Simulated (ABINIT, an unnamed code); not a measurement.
**How the form of the self-energy moves the gap of Sr2GaSbO6 (I4/m)**

How much does the gap of Sr2GaSbO6 (I4/m) depend on the approximation to the self-energy?

Program: ABINIT 10.8.3. Level of theory: LDA and many-body steps on it, plane waves. Results are calculated unless marked as measured.

## (1) The starting structure

It takes space group I4/m (No. 87, tetragonal). Conventional cell: a = 5.595 Å, b = 5.595 Å, c = 8.106 Å, α = 90.00°, β = 90.00°, γ = 90.00°. Sr has 12 O at 2.61 to 3.07 Å nearest. Nearest to Ga lie 6 O at 2.00 to 2.04 Å. Nearest to Sb lie 6 O at 2.01 Å. Nearest to O lie 1 Ga at 2.00 Å and 1 Sb at 2.01 Å and 4 Sr at 2.61 to 3.07 Å. Nearest to O lie 1 Sb at 2.01 Å and 1 Ga at 2.04 Å and 4 Sr at 2.80 Å. Farther neighbours and most contacts between anions are not listed.

The cell and positions are those that the Materials Project relaxed with its own functionals (PBE, PBE+U or r2SCAN), kept fixed. Spin-orbit coupling is left out unless a step names it.

## (2) Empty states on the mesh, 2×2×2 mesh, 280 bands

This step: ABINIT 10.8.3; DFT, LDA, plane waves, norm-conserving pseudopotentials.

The sums over transitions need many empty states on a uniform mesh; this step solves for them.

run.abi reads:

```
acell 3*1.0 Angstrom
rprim 
  -2.797294000000 2.797294000000 4.052986000000
  2.797294000000 -2.797294000000 4.052986000000
  2.797294000000 2.797294000000 -4.052986000000
ntypat 4
znucl 38 31 51 8
natom 10
typat 1 1 2 3 4 4 4 4 4 4
xred 
  0.750000000000 0.250000000000 0.500000000000
  0.250000000000 0.750000000000 0.500000000000
  0.000000000000 0.000000000000 0.000000000000
  0.500000000000 0.500000000000 0.000000000000
  0.791948000000 0.708613000000 0.500561000000
  0.291387000000 0.791948000000 0.083333333333
  0.708613000000 0.208052000000 0.916666666667
  0.208052000000 0.291387000000 0.499439000000
  0.747908000000 0.747908000000 0.000000000000
  0.252092000000 0.252092000000 0.000000000000
pp_dirpath "pseudos"
pseudos "Sr.upf, Ga.upf, Sb.upf, O.upf"
ecut 45
ngkpt 2 2 2
nshiftk 1
shiftk 0 0 0
kptopt 1
chksymbreak 0
iscf -2
irdden 1
istwfk *1
nband 280
nbdbuf 24
tolwfr 1e-09
nstep 60
prtvol 0
indata_prefix "in"
outdata_prefix "out"
tmpdata_prefix "tmp"
```

The run is started by

```sh
OMP_NUM_THREADS=4 mpirun -n 4 abinit run.abi > log
```

Numbers of over 12 decimals in the logs are rounded to 6 here.

Log:

```text
.Version 10.8.3 of ABINIT. v10.8.2 released Aug 2026.

 Symmetries : space group I4/m (# 87); Bravais tI (body-center tetrag.)
[... echo of the input left out ...]
== DATASET  1 ==================================================================
-   mpi_nproc: 4, omp_nthreads: 4 (-1 if OMP is not activated)

--- !DatasetInfo
iteration_state: {dtset: 1, }
dimensions: {natom: 10, nkpt: 4, mband: 280, nsppol: 1, nspinor: 1, nspden: 1, mpw: 12386, }
cutoff_energies: {ecut:  45.0, pawecutdg:  -1.0, }
[...]
2.92403    2.92738    2.92738    2.94233    2.94710    2.96939    2.96940    2.97439
   2.97478    3.01596    3.01983    3.02001    3.02020    3.03534    3.03829    3.05687
 prteigrs : prtvol=0 or 1, do not print more k-points.

== END DATASET(S) ==============================================================
================================================================================

 -outvars: echo values of variables after computation  --------
            nband         280
             nkpt           4
          spgroup          87
 [... the other variables as echoed above ...]

 Calculation completed.
```

Wall time 1.9 min (4 MPI ranks of Arm Neoverse V1, shared host); peak memory 0.67 GiB.

This step gave:

* gap: 1.186 eV
* k of the valence top: 0, 0, 0
* k of the conduction bottom: 0, 0, 0
* least direct gap: 1.186 eV
* k points computed: 4
* lowest point of the top converged band, above the valence top: 71.7300 eV

On this mesh the gap is 1.186 eV.

The density comes from a self-consistent run that is not shown.

## (3) Screening, 2×2×2 mesh, 134 bands, screening to 114.3 eV

The RPA dielectric matrix is built and inverted for each q.

This step: RPA screening on LDA, plane waves, norm-conserving pseudopotentials.

run.abi: that of step 2 with these lines changed.

```diff
@@ -28,10 +28,11 @@
 chksymbreak 0
-iscf -2
-irdden 1
 istwfk *1
-nband 280
-nbdbuf 24
-tolwfr 1e-09
-nstep 60
-prtvol 0
+occopt 1
+irdwfk 1
+optdriver 3
+nband 134
+ecuteps 4.2
+inclvkb 2
+awtr 1
+symchi 1
 indata_prefix "in"
```

The run is started by

```sh
OMP_NUM_THREADS=1 mpirun -n 16 abinit run.abi > log
```

Log:

```text
.Version 10.8.3 of ABINIT. v10.8.2 released Aug 2026.

 Symmetries : space group I4/m (# 87); Bravais tI (body-center tetrag.)
[... echo of the input left out ...]
== DATASET  1 ==================================================================
-   mpi_nproc: 16, omp_nthreads: 1 (-1 if OMP is not activated)

--- !DatasetInfo
iteration_state: {dtset: 1, }
dimensions: {natom: 10, nkpt: 4, mband: 134, nsppol: 1, nspinor: 1, nspden: 1, mpw: 12386, }
cutoff_energies: {ecut:  45.0, pawecutdg:  -1.0, }
electrons: {nelect:   1.00000000E+02, charge:   0.00000000E+00, occopt:   1.00000000E+00, tsmear:   1.00000000E-02, }

 SCREENING: Calculation of the susceptibility and dielectric matrices

 Based on a program developped by R.W. Godby, V. Olevano, G. Onida, and L. Reining.
 Incorporated in ABINIT by V. Olevano, G.-M. Rignanese, and M. Torrent.
.Using double precision arithmetic ; gwpc =  8

[... cell and pseudopotentials left out ...]
--------------------------------------------------------------------------------

 ==== K-mesh for the wavefunctions ====
 Number of points in the irreducible wedge :     4
[... list of points left out ...]
 Together with  8 symmetry operations and time-reversal symmetry
 yields     8 points in the full Brillouin Zone.

 ==== Q-mesh for the screening function ====
 Number of points in the irreducible wedge :     4
[... list of points left out ...]
 Together with  8 symmetry operations and time-reversal symmetry
 yields     8 points in the full Brillouin Zone.

 setmesh: FFT mesh size selected  =    72x   72x   72
          total number of points  =       373248

 vcoul_init : cutoff-mode = AUXILIARY_FUNCTION
 q-points for optical limit:   1
     1)      0.000010    0.000020    0.000030

- screening: taking advantage of time-reversal symmetry
- Maximum band index for partially occupied states nbvw = 50
- Remaining bands to be divided among processors   nbcw = 84
- Number of bands treated by each node ~5

 Number of electrons calculated from density =  100.0000; Expected =  100.0000
 average of density, n =  0.116813
 r_s =    1.2690
 omega_plasma =   32.9687 [eV]

 calculating chi0 at frequencies [eV] :
  1    0.000000E+00    0.000000E+00
  2    0.000000E+00    3.296869E+01

--------------------------------------------------------------------------------
  q-point number  1        q = ( 0.000000, 0.000000, 0.000000) [r.l.u.]
--------------------------------------------------------------------------------
[... chi0 elements left out ...]
 For q-point:  0.000010 0.000020 0.000030
  dielectric constant =   6.1306
  dielectric constant without local fields =   6.6714

  Average fulfillment of the sum rule on Im[epsilon] for q-point    1 :     35.90  [%]
[... wings left out ...]
  q-point number  2        q = ( 0.500000, 0.000000, 0.000000) [r.l.u.]
--------------------------------------------------------------------------------
[... chi0 elements left out ...]
  Average fulfillment of the sum rule on Im[epsilon] for q-point    2 :     41.58  [%]

 [... 2 further q-points ...]
```

The job ended after 88 s (16 MPI ranks; peak memory 24 GiB; 23 min of CPU time).

Numbers from this step:

| Property | Result |
| --- | --- |
| ε∞ with local fields, on this mesh, along the program's q direction | 6.131 |
| the same without local fields | 6.671 |
| plasma frequency | 32.97 eV |
| plane waves in the screening matrix | 339 |

Local fields lower ε∞ by 8 %. On a Γ-centred mesh this coarse the value itself is usually too large, while a short band sum pulls it down.

## (4) G0W0, Godby-Needs plasmon pole

The self-energy is evaluated for the states that the input lists, and the levels follow from it, in one-shot runs by the linearised quasiparticle equation.

This step: G0W0 on LDA, plane waves, norm-conserving pseudopotentials.

run.abi: that of step 3 with these lines changed.

```diff
@@ -31,8 +31,15 @@
 irdwfk 1
-optdriver 3
+optdriver 4
 nband 134
+gwcalctyp 0
+ecutsigx 45
+symsigma 1
+nkptgw 1
+kptgw 
+  0.0000000000 0.0000000000 0.0000000000
+bdgw 
+  49 52
 ecuteps 4.2
-inclvkb 2
-awtr 1
-symchi 1
+irdscr 1
+ppmodel 1
 indata_prefix "in"
```

Log:

```text
.Version 10.8.3 of ABINIT. v10.8.2 released Aug 2026.

 Symmetries : space group I4/m (# 87); Bravais tI (body-center tetrag.)
[... echo of the input left out ...]
== DATASET  1 ==================================================================
-   mpi_nproc: 16, omp_nthreads: 1 (-1 if OMP is not activated)

--- !DatasetInfo
iteration_state: {dtset: 1, }
dimensions: {natom: 10, nkpt: 4, mband: 134, nsppol: 1, nspinor: 1, nspden: 1, mpw: 12386, }
cutoff_energies: {ecut:  45.0, pawecutdg:  -1.0, }
electrons: {nelect:   1.00000000E+02, charge:   0.00000000E+00, occopt:   1.00000000E+00, tsmear:   1.00000000E-02, }

 SIGMA: Calculation of the GW corrections

 Based on a program developped by R.W. Godby, V. Olevano, G. Onida, and L. Reining.
 Incorporated in ABINIT by V. Olevano, G.-M. Rignanese, and M. Torrent.
.Using double precision arithmetic ; gwpc =  8

[... cell and pseudopotentials left out ...]
--------------------------------------------------------------------------------

 ==== K-mesh for the wavefunctions ====
 Number of points in the irreducible wedge :     4
[... list of points left out ...]
 Together with  8 symmetry operations and time-reversal symmetry
 yields     8 points in the full Brillouin Zone.

 ==== Q-mesh for screening function ====
 Number of points in the irreducible wedge :     4
[... list of points left out ...]
 Together with  8 symmetry operations and time-reversal symmetry
 yields     8 points in the full Brillouin Zone.

 vcoul_init : cutoff-mode = AUXILIARY_FUNCTION
 q-points for optical limit:   1
     1)      0.000010    0.000020    0.000030
 setmesh: FFT mesh size selected  =   120x  120x  120
          total number of points  =      1728000

 Number of electrons calculated from density =  100.0000; Expected =  100.0000
 average of density, n =  0.116813
 r_s =    1.2690
 omega_plasma =   32.9687 [eV]

 === KS Band Gaps ===
  >>>> For spin  1
   Minimum direct gap =   1.1864 [eV], located at k-point      :   0.0000  0.0000  0.0000
   Fundamental gap    =   1.1864 [eV], Top of valence bands at :   0.0000  0.0000  0.0000
                                       Bottom of conduction at :   0.0000  0.0000  0.0000
 SIGMA fundamental parameters:
 PLASMON POLE MODEL  1
 number of plane-waves for SigmaX                12327
 number of plane-waves for SigmaC and W            339
 number of plane-waves for wavefunctions         12327
 number of bands                                   134
 number of independent spin polarizations            1
 number of spinorial components                      1
 number of k-points in IBZ                           4
 number of q-points in IBZ                           4
 number of symmetry operations                       8
 number of k-points in BZ                            8
 number of q-points in BZ                            8
 number of frequencies for dSigma/dE                 9
 frequency step for dSigma/dE [eV]                0.25
 number of omega for Sigma on real axis              0
 max omega for Sigma on real axis  [eV]           0.00
 zcut for avoiding poles [eV]                     0.10

 EPSILON^-1 parameters (SCR file):
 dimension of the eps^-1 matrix on file            339
 dimension of the eps^-1 matrix used               339
 number of plane-waves for wavefunctions         12327
 number of bands                                   134
 number of q-points in IBZ                           4
 number of frequencies                               2
 number of real frequencies                          1
 number of imag frequencies                          1

 matrix elements of self-energy operator (all in [eV])

 Perturbative Calculation

--- !SelfEnergy_ee
iteration_state: {dtset: 1, }
kpoint     : [   0.000,    0.000,    0.000, ]
spin       : 1
KS_gap     :    1.186
QP_gap     :    2.832
Delta_QP_KS:    1.646
data: !SigmaeeData |
     Band     E0 <VxcDFT>   SigX SigC(E0)      Z dSigC/dE  Sig(E)    E-E0       E
       49   6.228 -19.734 -24.837   5.219   0.787  -0.270 -19.643   0.092   6.320
       50   6.228 -19.734 -24.837   5.219   0.787  -0.270 -19.643   0.092   6.320
       51   7.415 -18.274 -14.808  -1.348   0.820  -0.219 -16.536   1.738   9.152
       52  11.651 -10.837  -5.300  -3.430   0.863  -0.158  -9.018   1.819  13.470

== END DATASET(S) ==============================================================
================================================================================

 -outvars: echo values of variables after computation  --------
           etotal      0.0000000000E+00
            nband         134
             nkpt           4
          spgroup          87
 [... the other variables as echoed above ...]

 Calculation completed.
```

It took 12 s on 16 MPI ranks; peak memory 12 GiB.

This step gave:

* G0W0 gap on the points computed: 2.832 eV
* starting gap on the mesh: 1.186 eV
* k of the valence top: 0, 0, 0
* k of the conduction bottom: 0, 0, 0
* Z at the valence top: 0.787
* Z at the conduction bottom: 0.82
* least direct G0W0 gap on the computed points: 2.832 eV

The gap on the mesh goes from 1.19 eV to 2.83 eV, a correction of +1.65 eV.

## (5) G0W0, von der Linden-Horsch plasmon pole

run.abi: that of step 4 with these lines changed.

```diff
@@ -43,3 +43,3 @@
 irdscr 1
-ppmodel 1
+ppmodel 3
 indata_prefix "in"
```

Log:

```text
.Version 10.8.3 of ABINIT. v10.8.2 released Aug 2026.

 Symmetries : space group I4/m (# 87); Bravais tI (body-center tetrag.)
[... echo of the input left out ...]
== DATASET  1 ==================================================================
-   mpi_nproc: 16, omp_nthreads: 1 (-1 if OMP is not activated)

--- !DatasetInfo
iteration_state: {dtset: 1, }
dimensions: {natom: 10, nkpt: 4, mband: 134, nsppol: 1, nspinor: 1, nspden: 1, mpw: 12386, }
cutoff_energies: {ecut:  45.0, pawecutdg:  -1.0, }
electrons: {nelect:   1.00000000E+02, charge:   0.00000000E+00, occopt:   1.00000000E+00, tsmear:   1.00000000E-02, }

 SIGMA: Calculation of the GW corrections

 Based on a program developped by R.W. Godby, V. Olevano, G. Onida, and L. Reining.
 Incorporated in ABINIT by V. Olevano, G.-M. Rignanese, and M. Torrent.
.Using double precision arithmetic ; gwpc =  8

[... cell and pseudopotentials left out ...]
--------------------------------------------------------------------------------

 ==== K-mesh for the wavefunctions ====
 Number of points in the irreducible wedge :     4
[... list of points left out ...]
 Together with  8 symmetry operations and time-reversal symmetry
 yields     8 points in the full Brillouin Zone.

 ==== Q-mesh for screening function ====
 Number of points in the irreducible wedge :     4
[... list of points left out ...]
 Together with  8 symmetry operations and time-reversal symmetry
 yields     8 points in the full Brillouin Zone.

 vcoul_init : cutoff-mode = AUXILIARY_FUNCTION
 q-points for optical limit:   1
     1)      0.000010    0.000020    0.000030
 setmesh: FFT mesh size selected  =   120x  120x  120
          total number of points  =      1728000

 Number of electrons calculated from density =  100.0000; Expected =  100.0000
[...]
number of k-points in IBZ                           4
 number of q-points in IBZ                           4
 number of symmetry operations                       8
 number of k-points in BZ                            8
 number of q-points in BZ                            8
 number of frequencies for dSigma/dE                 9
 frequency step for dSigma/dE [eV]                0.25
 number of omega for Sigma on real axis              0
 max omega for Sigma on real axis  [eV]           0.00
 zcut for avoiding poles [eV]                     0.10

 EPSILON^-1 parameters (SCR file):
 dimension of the eps^-1 matrix on file            339
 dimension of the eps^-1 matrix used               339
 number of plane-waves for wavefunctions         12327
 number of bands                                   134
 number of q-points in IBZ                           4
 number of frequencies                               2
 number of real frequencies                          1
 number of imag frequencies                          1

 matrix elements of self-energy operator (all in [eV])

 Perturbative Calculation

--- !SelfEnergy_ee
iteration_state: {dtset: 1, }
kpoint     : [   0.000,    0.000,    0.000, ]
spin       : 1
KS_gap     :    1.186
QP_gap     :    2.881
Delta_QP_KS:    1.695
data: !SigmaeeData |
     Band     E0 <VxcDFT>   SigX SigC(E0)      Z dSigC/dE  Sig(E)    E-E0       E
       49   6.228 -19.734 -24.837   5.172   0.854  -0.171 -19.675   0.059   6.288
       50   6.228 -19.734 -24.837   5.172   0.854  -0.171 -19.675   0.059   6.288
       51   7.415 -18.274 -14.808  -1.466   0.877  -0.140 -16.520   1.754   9.169
       52  11.651 -10.837  -5.300  -3.611   0.910  -0.098  -9.083   1.753  13.405

== END DATASET(S) ==============================================================
================================================================================

 -outvars: echo values of variables after computation  --------
           etotal      0.0000000000E+00
            nband         134
             nkpt           4
          spgroup          87
 [... the other variables as echoed above ...]

 Calculation completed.
```

Run time: 12 s. Hardware: 16 MPI ranks; peak memory 12 GiB; 3.2 min of CPU time.

This step gave:

* G0W0 gap on the points computed: 2.881 eV
* starting gap on the mesh: 1.186 eV
* k of the valence top: 0, 0, 0
* k of the conduction bottom: 0, 0, 0
* Z at the valence top: 0.854
* Z at the conduction bottom: 0.877
* least direct G0W0 gap on the computed points: 2.881 eV

Against G0W0 in ABINIT (2×2×2 mesh, 134 bands, screening to 114.3 eV, Godby-Needs plasmon pole), the gap moves by +0.049 eV.

(Continued in part 2 of 2.)

[Paths, hosts, dates, memory and timing lines, banners, echoed tables and standing remarks are left out of the program output.]

[Logs are printed without paths, hosts, clocks, repeated set-up lines and the standing remarks that a program may print on its own settings, such as how far it seeks lower states.]

[Runs of the session that timed out or met a known fault of the program may be left out.]

[Hosts, paths, dates, database ids (printed as entryN), source tags and the programs' standing remarks are cut or masked in the printed files.]

[G0W0 gaps are taken among the corrected bands and points alone; a level outside them can change the order at an edge.]

[Where the unnamed code stands beside ABINIT at settings called matched, ABINIT's density can come from a denser mesh and the files from another edition; pairs whose starting gaps differed by over 0.03 eV were left out, so agreement reads better than it is.]
